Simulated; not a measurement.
# Kohn anomalies in CaTl (Pm-3m), part 2 of 2

Aim: see how the phonons of CaTl (Pm-3m) along the first symmetry line respond to the electronic smearing.

DFT PBEsol, scalar-relativistic, plane waves, PAW.

So far. Step 4 (Wavevectors along a line: Fermi–Dirac smearing of 0.25 …): Against step 3 (now smearing width 0.25 eV), the free energy moves by -45.1 meV an atom. Step 5 (Phonons along a line: Fermi–Dirac smearing of 0.04 eV): Against step 3 (now smearing width 0.04 eV), the free energy moves by +8.4 meV an atom. The relaxed cell has a = 3.824 Å (conventional setting).

### 6. Phonons along a line: Methfessel–Paxton smearing of 0.2 eV

Each wavevector is solved by itself, so no interpolation smooths a dip of the branch.

File input.yaml:

```yaml
crystal:
  lattice:
    - [3.8238457922, 0.0, 0.0]
    - [0.0, 3.8238457922, 0.0]
    - [0.0, 0.0, 3.8238457922]
  atoms:
    - { symbol: Ca, position: [0.0, 0.0, 0.0] }
    - { symbol: Tl, position: [0.5, 0.5, 0.5] }
kpoints:
  mp_grid: { grid: [12, 12, 12] }
hamiltonian:
  xc: pbesol
scf:
  occupations: { method: methfessel_paxton, width: 0.2 }
output:
  eigenvalues: true
phonons:
  method: dfpt
  qpoints:
    - [0, 0, 0]
    - [0.0, 0.083333333, 0.0]
    - [0.0, 0.166666667, 0.0]
    - [0.0, 0.25, 0.0]
    - [0.0, 0.333333333, 0.0]
    - [0.0, 0.416666667, 0.0]
    - [0.0, 0.5, 0.0]
```

Launch:

```console
dft run input.yaml --threads 4 --pin off --max-ram 8192MiB --backend cpu --events-out ev --progress --plain --runs-dir out
```

Numbers of over 12 decimals in the logs are rounded to 6 here.

Log:

```text
[...]
Crystal: 2 atoms, lattice volume = 55.911 Å³
Basis set: ecut = 420 eV, 1045 PW (Γ), exchange–correlation on 54×54×54 points (8 copies of the dense FFT grid, shifted against one another)
Bands: 16, of which v1, the nominal top of the filled ones, is band 12 counted from 1 (11 counted from 0)
Symmetry: 48 space group operations
k-points: 84 of 1728
[...]
SCF iter   1: F=—  HF=-13090.410312 eV  |F-HF|=—  |Δ(HF+E_count)|=         —  Δρ=2.93e-3  dr2=6.04e-3  ethr=1.77e-3  ⟨swp⟩=6.0  Hψ=7333  notcnv=0
[...]
SCF iter   9: F=-13090.408452 eV  HF=-13090.408452 eV  |F-HF|=5.46e-12  |Δ(HF+E_count)|=  7.28e-12  S|Δr|=    0.00e0  Δρ=4.96e-8  dr2=1.89e-12  ethr=1.00e-12  ⟨swp⟩=5.8  Hψ=5752  notcnv=0
SCF 1 converged in 9 iterations: F = -13090.408452 eV  dr2 = 1.89e-12
[...]
SCF converged after 9 iterations
Stability not checked: this state was not tested for a lower state beside it, because cold or Methfessel-Paxton smearing, or corrected tetrahedra, fill the levels in a way that the test cannot read (fill_not_monotonic; see scf.lower_state_search)
Free energy (F): -13090.408452 eV
[...]
Internal energy: -13090.405835 eV  (E = F + TS)
E sigma→0 (E₀):  -13090.407797 eV
Entropy (-TS):   -0.002617 eV (-1.308 meV/atom)
Fermi energy:    9.392543 eV
[...]
--- Band table (eV; the first three rows and the last of 84) ---
  k-point 0: bands = [... 8 lower, -1.9634, 0.9036, 10.7140, 10.7140, 12.4707, 12.4707, 12.4707, 13.5263]
  k-point 1: bands = [... 8 lower, -1.9625, 0.9776, 10.4018, 10.7278, 12.2278, 12.2631, 12.2631, 13.5226]
  k-point 2: bands = [... 8 lower, -1.9601, 1.1963, 9.4594, 10.7665, 11.9025, 11.9025, 12.2423, 13.5125]
  k-point 83: bands = [... 8 lower, -1.7880, 5.1471, 7.9704, 7.9704, 7.9704, 13.3158, 13.3158, 13.3158]
[...]
ASR residual: 4.119e-5 → 0.000e0 eV/Å²; symmetrization residual: 6.393e-8 eV/Å²
  ASR residual per site (eV/Å²): 4.12e-5 1.60e-6
  Γ frequencies (cm⁻¹): 0.00 0.00 0.00 134.61 134.61 134.61
[...]
--- Phonons (arbitrary-q DFPT): 7 explicit q-points ---
[...]
```

It took 3.4 min on 4 threads of Arm Neoverse V1, shared host; peak memory 1.4 GiB.

Each wavevector solved by linear response. The frequency by |q| along the line:

```
|q| along the line (Å⁻¹)  mode 1 (cm⁻¹)  mode 2 (cm⁻¹)  mode 3 (cm⁻¹)  mode 4 = mode 5 (cm⁻¹)  mode 6 (cm⁻¹)
                   0.000              0              0              0                     135            135
                   0.137           15.1           15.1           18.7                     134            137
                   0.274           28.8           28.8           35.3                     133            142
                   0.411           40.4           40.4           47.9                     132            151
                   0.548           49.1           49.1           54.8                     131            160
                   0.685           54.6           54.6           56.3                     130            171
                   0.822           53.7           55.8           55.8                     129            175
```

Against step 3 (now occupations Methfessel-Paxton and smearing width 0.2 eV), the free energy moves by +9.9 meV an atom.

### 7. The lowest branch at each setting

Table of lowest frequency by |q| along the line:

```
|q| along the line (Å⁻¹)  fermi dirac 0.1 eV, k 12x12x12 (cm⁻¹)  fermi dirac 0.25 eV, k 12x12x12 (cm⁻¹)  fermi dirac 0.04 eV, k 12x12x12 (cm⁻¹)  methfessel paxton 0.2 eV, k 12x12x12 (cm⁻¹)
                   0.000                                      0                                       0                                       0                                            0
                   0.137                                   15.0                                    14.7                                    15.0                                         15.1
                   0.274                                   28.7                                    28.2                                    28.8                                         28.8
                   0.411                                   40.2                                    39.7                                    40.4                                         40.4
                   0.548                                   48.9                                    48.3                                    49.1                                         49.1
                   0.685                                   54.2                                    53.8                                    54.7                                         54.6
                   0.822                                   54.8                                    55.6                                    55.8                                         53.7
```

### 8. What came out

| Item | Value |
| --- | --- |
| phonon run of the rows without a label of their own | PBEsol, k 12×12×12 |
| lowest branch at the last solved point, Fermi–Dirac 0.1 eV | 54.8 cm⁻¹ at \|q\| = 0.822 Å⁻¹ |
| lowest branch at the last solved point, Fermi–Dirac 0.25 eV | 55.6 cm⁻¹ at \|q\| = 0.822 Å⁻¹ |
| lowest branch at the last solved point, Fermi–Dirac 0.04 eV | 55.8 cm⁻¹ at \|q\| = 0.822 Å⁻¹ |
| lowest branch at the last solved point, Methfessel–Paxton 0.2 eV | 53.7 cm⁻¹ at \|q\| = 0.822 Å⁻¹ |

What this shows: No branch softens by more than 4 % of the top frequency as the smearing narrows, so no anomaly that hangs on the smearing shows at these points. The line holds 7 wavevectors, so a narrow dip between them would be missed. Between Fermi–Dirac 0.25 eV and Fermi–Dirac 0.04 eV the largest change, with modes counted by rank of frequency, is in mode 6 at |q| = 0.822 Å⁻¹, from 168 to 176 cm⁻¹. Where branches cross, a count by rank can hide a softening. At the narrowest width the k mesh may not resolve the Fermi surface, so part of the change can be mesh noise. Spin–orbit coupling, left out here, matters for Tl.

[Logs are printed without paths, hosts, clocks, repeated set-up lines and the standing remarks that a program may print on its own settings, such as how far it seeks lower states.]

[Hosts, paths, dates, database ids (printed as entryN), source tags and the programs' standing remarks are cut or masked in the printed files.]
